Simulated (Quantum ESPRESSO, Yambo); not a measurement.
# Excitons of SnS2 (P-3m1) on ever denser meshes, part 3 of 4

How far does the k mesh set the exciton binding of SnS2 (P-3m1)?

Quantum ESPRESSO 7.5 and Yambo 5.3.0; PBE and many-body steps on it, plane waves. Known limits of the many-body steps: not at the basis limit; no spin-orbit coupling in some runs; bindings not settled in the k mesh.

So far. Step 7 (Excitons): The lowest state lies at 2.445 eV, 0.370 eV under the direct gap. Step 8 (Empty states on the mesh, 9×9×6 mesh, 64 bands): On this mesh the gap is 1.349 eV.

## 10. k mesh (9×9×6)

This step: Bethe-Salpeter equation on PBE with a scissors shift with spin-orbit coupling, plane waves, norm-conserving pseudopotentials.

bse5.in

```
optics
bss
bse
em1s
dipoles
rim_cut
RandQpts= 1000000
RandGvec= 1 RL
Chimod= "HARTREE"
BSKmod= "SEX"
BSEmod= "resonant"
BSSmod= "d"
BSENGexx= 20 Ry
BSENGBlk= 4 Ry
% BSEQptR
 1 | 1 |
%
% BSEBands
 31 | 36 |
%
% BEnRange
 0 | 5 | eV
%
% BDmRange
 0.1 | 0.1 | eV
%
BEnSteps= 101
% BLongDir
 1 | 0 | 0 |
%
% BndsRnXs
 9 | 64 |
%
NGsBlkXs= 4 Ry
% LongDrXs
 1 | 1 | 1 |
%
% KfnQP_E
 0.926 | 1.0 | 1.0 |
%
WRbsWF
FFTGvecs= 38 Ry
```

Launch:

```bash
OMP_NUM_THREADS=2 mpirun -n 2 yambo -F bse5.in -J bse5 -C bse5 > bse5.log
```

Output:

```text
 Yambo, version 5.3.0

 [02] CORE Variables Setup
 =========================

  [... cell, symmetries and grids as in the set-up ...]

  [02.05] Energies & Occupations
  ==============================

  [X] === General ===
  [X] Electronic Temperature                        :  0.000000  0.000000 [eV K]
  [X] Bosonic    Temperature                        :  0.000000  0.000000 [eV K]
  [X] Finite Temperature mode                       : no
  [X] El. density                                   :  0.50124E+24 [cm-3]
  [X] Fermi Level                                   :  7.462294 [eV]

  [X] === Gaps and Widths ===
  [X] Conduction Band Min                           :  1.348708 [eV]
  [X] Valence Band Max                              :  0.000000 [eV]
  [X] Filled Bands                                  :   34
  [X] Empty Bands                                   :   35   64
  [X] Direct Gap                                    :  1.892015 [eV]
  [X] Direct Gap localized at k                     :  19
  [X] Indirect Gap                                  :  1.348708 [eV]
  [X] Indirect Gap between kpts                     :   5  19
  [X] Last valence band width                       :  1.441899 [eV]
  [X] 1st conduction band width                     :  1.770623 [eV]

 [03] Transferred momenta grid and indexing
 ==========================================

 [BZ sampling] Q-grid is User defined and/or read from the database

 IBZ Q-points                                      :   62
 BZ  Q-points                                      :   486

 K/Q-points units:
 rlu = crystal or reduced units; cc = cartesian coordinates; iku = interal k-units

 Q [ 1]         [rlu]:  0.000000  0.000000  0.000000
 Q [ 2]         [rlu]:  0.000000  0.000000  0.166667
[...]
X matrix size                                    :   73
  X band range                                     :    9   64
  X e/h energy range                               : -1.000000 -1.000000 [eV]
  X Time ordering                                  : T
  X Hxc Kernel                                     : HARTREE
  X Drude frequency                                :  0.000000  0.000000
  X poles                                          :  100.0000 [o/o]
  RL vectors in the sum                            :  1809
  [r,Vnl] included                                 : yes
  Field direction                                  :  0.577350E-5  0.577350E-5  0.577350E-5
  BZ energy Double Grid                            : no
  BZ energy DbGd points                            : 0
  BZ Q point size factor                           : -1.000000
  X Optical Averaged directions                    : none

 [08] Bethe Salpeter Equation driver
 ===================================

  [08.01] Bethe Salpeter Equation @q1
  ===================================

   [08.01.01] Transition pre-analysis @q1
   ======================================

   [08.01.02] Transition Groups build-up @q1
   =========================================

   [BSK] Transition groups (total):  124
   [BSK] Size (resonant):   3888
   [BSK]         (total):   3888
   [BSK] N. of matrices :  1

   [08.01.03] Loading Dipoles @q1
   ==============================

   [08.01.04] Independent Particles properties @q1
   ===============================================

   ==========================================================

   [BSE] Exchange components :   699
   [BSE] Correlation components :    73   439

    [08.01.05.01] Screened interaction header I/O
    =============================================

    [08.01.05.02] Main kernel loop
    ==============================

    [08.01.05.03] Wave-Function Phases
    ==================================

    [BSE] WF phases found       :  66.08423 [o/o]

   [08.01.06] BSE solver(s) @q1
   ============================

   [08.01.07] Diago Solver @q1
   ===========================

 [11] Game Over & Game summary
```

This step gave:

```
transitions in the window                                      : 3888
direct gap of the transition levels                            : 2.818 eV
lowest state                                                   : 2.510 eV
first strong exciton (over a fiftieth of the strongest listed) : 2.648 eV
binding of the lowest state below the direct gap               : 0.3082 eV
Coulomb term of one mesh cell                                  : 0.1725 eV
```

The binding is 1.8 times the screened Coulomb term of one mesh cell (0.17 eV), so it is not shown settled.

The lowest state lies at 2.510 eV, 0.308 eV under the direct gap.

Field along x; broadening 0.1 eV; transition window only. Limits: finite bands, cutoff and mesh; exciton not shown settled in the k mesh. The ε₂ by photon energy; read off at these points:

| photon energy (eV) | BSE | no electron-hole interaction |
| --- | --- | --- |
| 0.00 | 0.0155 | 0.0133 |
| 0.15 | 0.0170 | 0.0144 |
| 0.25 | 0.0181 | 0.0153 |
| 0.40 | 0.0199 | 0.0167 |
| 0.55 | 0.0221 | 0.0183 |
| 0.70 | 0.0246 | 0.0203 |
| 0.80 | 0.0266 | 0.0217 |
| 0.95 | 0.0300 | 0.0242 |
| 1.10 | 0.0342 | 0.0272 |
| 1.20 | 0.0375 | 0.0295 |
| 1.35 | 0.0435 | 0.0336 |
| 1.50 | 0.0512 | 0.0386 |
| 1.60 | 0.0576 | 0.0427 |
| 1.75 | 0.0699 | 0.0503 |
| 1.90 | 0.0871 | 0.0602 |
| 2.05 | 0.113 | 0.0740 |
| 2.15 | 0.138 | 0.0864 |
| 2.30 | 0.201 | 0.113 |
| 2.45 | 0.342 | 0.160 |
| 2.55 | 0.587 | 0.215 |
| 2.70 | 1.44 | 0.424 |
| 2.85 | 1.67 | 1.04 |
| 2.95 | 1.74 | 1.41 |
| 3.10 | 3.19 | 1.17 |
| 3.25 | 3.48 | 1.97 |
| 3.40 | 3.62 | 2.88 |
| 3.50 | 4.15 | 3.13 |
| 3.55 | 4.33 | 3.24 |
| 3.65 | 3.84 | 3.66 |
| 3.80 | 3.23 | 4.02 |
| 3.90 | 2.74 | 4.30 |
| 4.05 | 2.56 | 3.43 |
| 4.20 | 3.08 | 2.71 |
| 4.25 | 3.09 | 2.90 |
| 4.30 | 2.85 | 3.06 |
| 4.45 | 1.60 | 3.43 |
| 4.60 | 0.746 | 2.72 |
| 4.75 | 0.394 | 1.2 |
| 4.85 | 0.283 | 0.684 |
| 5.00 | 0.169 | 0.373 |

The window of bands is narrower than in the first exciton run, so this row is not like for like with it.

## 11. Empty states on the mesh, 12×12×6 mesh, 64 bands

This step: Quantum ESPRESSO 7.5; DFT, PBE with spin-orbit coupling, plane waves, norm-conserving pseudopotentials.

pw.in

```
&control
  calculation = 'nscf'
  prefix = 'x'
  outdir = 'o'
  pseudo_dir = 'pseudo'
/
&system
  ibrav = 0
  nat = 3
  ntyp = 2
  ecutwfc = 84.0
  nbnd = 64
  force_symmorphic = .true.
  noncolin = .true.
  lspinorb = .true.
/
&electrons
  conv_thr = 1e-9
  electron_maxstep = 80
  diago_full_acc = .true.
  diago_thr_init = 5e-6
/
ATOMIC_SPECIES
  Sn 118.71 Sn.upf
  S 32.06 S.upf
CELL_PARAMETERS angstrom
  3.6455998776 0.0000000284 0.0000000000
  -1.8227999634 3.1571820918 0.0000000000
  0.0000000000 0.0000000000 5.8934000000
ATOMIC_POSITIONS crystal
  Sn 0.0000000000 0.0000000000 0.0000000000
  S 0.3333333333 0.6666666667 0.2527495579
  S 0.6666666667 0.3333333333 0.7472504421
K_POINTS automatic
  12 12 6 0 0 0
```

Launch:

```bash
OMP_NUM_THREADS=1 mpirun -n 4 pw.x -nk 4 -in pw.in > pw.out
```

Output:

```text
[banner, memory and clock lines left out]
Program PWSCF v.7.5 starts

     Atomic positions and unit cell read from directory:
     o/x.save/

     Message from routine setup:
     using ibrav=0 with symmetry is DISCOURAGED, use correct ibrav instead

     G-vector sticks info

     bravais-lattice index     =            0
     lattice parameter (alat)  =       6.8892  a.u.
     unit-cell volume          =     457.7530 (a.u.)^3
     number of atoms/cell      =            3
     number of atomic types    =            2
     number of electrons       =        34.00
[...]
3        S      tau(   3) = (   0.5000000   0.2886751   1.2079893  )

     number of k points=   100

     Number of k-points >= 100: set verbosity='high' to print them.

     Dense  grid:    47651 G-vectors     FFT dimensions: (  45,  45,  72)

     The potential is recalculated from file :
     o/x.save/charge-density

     Starting wfcs are   42 randomized atomic wfcs +   22 random wfcs

     Band Structure Calculation

     End of band structure calculation

     Number of k-points >= 100: set verbosity='high' to print the bands.

     highest occupied, lowest unoccupied level (ev):     7.4791    8.8410

     XML data file, pseudopotentials, collected wavefunctions
```

Wall time 2.6 min (4 MPI ranks); peak memory 0.56 GiB.

This step gave:

```
gap                                                           : 1.362 eV
k of the valence top                                          : 0.0833, 0.0833, 0
k of the conduction bottom                                    : 0, 0.4167, 0.3333
least direct gap                                              : 1.911 eV
k points computed                                             : 100
lowest point of the top converged band, above the valence top : 14.10 eV
```

On this mesh the gap is 1.362 eV.

## 12. Conversion and set-up

This step: Yambo 5.3.0; conversion and set-up on PBE with spin-orbit coupling, plane waves, norm-conserving pseudopotentials.

Launch:

```bash
(cd o/x.save; p2y > p2y.log; mv SAVE ../..); yambo > setup.log
```

Output:

```text
 Yambo, version 5.3.0

 [02] CORE Variables Setup
 =========================

  [02.01] Unit cells
  ==================

  Cell kind             :  HCP
  Atoms in the cell     :  Sn  S
  number of Sn atoms    :  1
  number of S  atoms    :  2

  List of atomic masses
  Mass of Sn    :  118.7100
  Mass of S     :  32.06000

  List of atomic coordinates    : [cc]
  Sn1       :  0.000000  0.000000  0.000000  order 1
  S1       : -0.313360E-7   3.97747      2.81485     order 2
  S2       :  3.444593  1.988737  8.322062  order 3

[...]
BZ  Q-points                                      :   864

 K/Q-points units:
 rlu = crystal or reduced units; cc = cartesian coordinates; iku = interal k-units

 Q [  1]        [rlu]:  0.000000  0.000000  0.000000
 Q [  2]        [rlu]:  0.000000  0.000000  0.166667
 Q [  3]        [rlu]:  0.000000  0.000000  0.333333
[...]
[... 38 further rows ...]
 Q [ 49]        [rlu]:  0.166667  0.166667  0.000000
 Q [ 50]        [rlu]:  0.166667  0.166667  0.166667

 Remaining 50 points informations can be written running with -fatlog

  [03.01] X indexes
  =================

   [03.01.01] Sigma indexes
   ========================

 [06] Game Over & Game summary
```

## 13. k mesh (12×12×6)

This step: Bethe-Salpeter equation on PBE with a scissors shift with spin-orbit coupling, plane waves, norm-conserving pseudopotentials.

bse7.in is the same as bse5.in of step 10.

Launch:

```bash
OMP_NUM_THREADS=2 mpirun -n 2 yambo -F bse7.in -J bse7 -C bse7 > bse7.log
```

Output:

```text
 Yambo, version 5.3.0

 [02] CORE Variables Setup
 =========================

  [... cell, symmetries and grids as in the set-up ...]

  [02.05] Energies & Occupations
  ==============================

  [X] === General ===
  [X] Electronic Temperature                        :  0.000000  0.000000 [eV K]
  [X] Bosonic    Temperature                        :  0.000000  0.000000 [eV K]
  [X] Finite Temperature mode                       : no
  [X] El. density                                   :  0.50124E+24 [cm-3]
  [X] Fermi Level                                   :  7.479126 [eV]

  [X] === Gaps and Widths ===
  [X] Conduction Band Min                           :  1.361831 [eV]
  [X] Valence Band Max                              :  0.000000 [eV]
  [X] Filled Bands                                  :   34
  [X] Empty Bands                                   :   35   64
  [X] Direct Gap                                    :  1.910688 [eV]
  [X] Direct Gap localized at k                     :  23
  [X] Indirect Gap                                  :  1.361831 [eV]
  [X] Indirect Gap between kpts                     :  29  23
  [X] Last valence band width                       :  1.458731 [eV]
  [X] 1st conduction band width                     :  1.740668 [eV]

 [03] Transferred momenta grid and indexing
 ==========================================

 [BZ sampling] Q-grid is User defined and/or read from the database

 IBZ Q-points                                      :  100
 BZ  Q-points                                      :   864

 K/Q-points units:
 rlu = crystal or reduced units; cc = cartesian coordinates; iku = interal k-units

 Q [  1]        [rlu]:  0.000000  0.000000  0.000000
 Q [  2]        [rlu]:  0.000000  0.000000  0.166667
[...]
X matrix size                                    :   73
  X band range                                     :    9   64
  X e/h energy range                               : -1.000000 -1.000000 [eV]
  X Time ordering                                  : T
  X Hxc Kernel                                     : HARTREE
  X Drude frequency                                :  0.000000  0.000000
  X poles                                          :  100.0000 [o/o]
  RL vectors in the sum                            :  1809
  [r,Vnl] included                                 : yes
  Field direction                                  :  0.577350E-5  0.577350E-5  0.577350E-5
  BZ energy Double Grid                            : no
  BZ energy DbGd points                            : 0
  BZ Q point size factor                           : -1.000000
  X Optical Averaged directions                    : none

 [08] Bethe Salpeter Equation driver
 ===================================

  [08.01] Bethe Salpeter Equation @q1
  ===================================

   [08.01.01] Transition pre-analysis @q1
   ======================================

   [08.01.02] Transition Groups build-up @q1
   =========================================

   [BSK] Transition groups (total):  200
   [BSK] Size (resonant):   6912
   [BSK]         (total):   6912
   [BSK] N. of matrices :  1

   [08.01.03] Loading Dipoles @q1
   ==============================

   [08.01.04] Independent Particles properties @q1
   ===============================================

   ==========================================================

   [BSE] Exchange components :   699
   [BSE] Correlation components :    73   439

    [08.01.05.01] Screened interaction header I/O
    =============================================

    [08.01.05.02] Main kernel loop
    ==============================

    [08.01.05.03] Wave-Function Phases
    ==================================

    [BSE] WF phases found       :  72.47222 [o/o]

   [08.01.06] BSE solver(s) @q1
   ============================

   [08.01.07] Diago Solver @q1
   ===========================

 [11] Game Over & Game summary
```

Numbers from this step:

```
transitions in the window                                      : 6912
direct gap of the transition levels                            : 2.837 eV
lowest state                                                   : 2.534 eV
first strong exciton (over a fiftieth of the strongest listed) : 2.685 eV
binding of the lowest state below the direct gap               : 0.3032 eV
Coulomb term of one mesh cell                                  : 0.1431 eV
```

The lowest state lies at 2.534 eV, 0.303 eV under the direct gap.

The window of bands is narrower than in the first exciton run, so this row is not like for like with it.

(Part 3 of 4 ends here.)

[Paths, hosts, dates, memory and timing lines, banners, echoed tables and standing remarks are left out of the program output.]

[Logs are printed without paths, hosts, clocks, repeated set-up lines and the standing remarks that a program may print on its own settings, such as how far it seeks lower states.]

[Runs of the session that timed out or met a known fault of the program may be left out.]

[Hosts, paths, dates, database ids (printed as entryN), source tags and the programs' standing remarks are cut or masked in the printed files.]
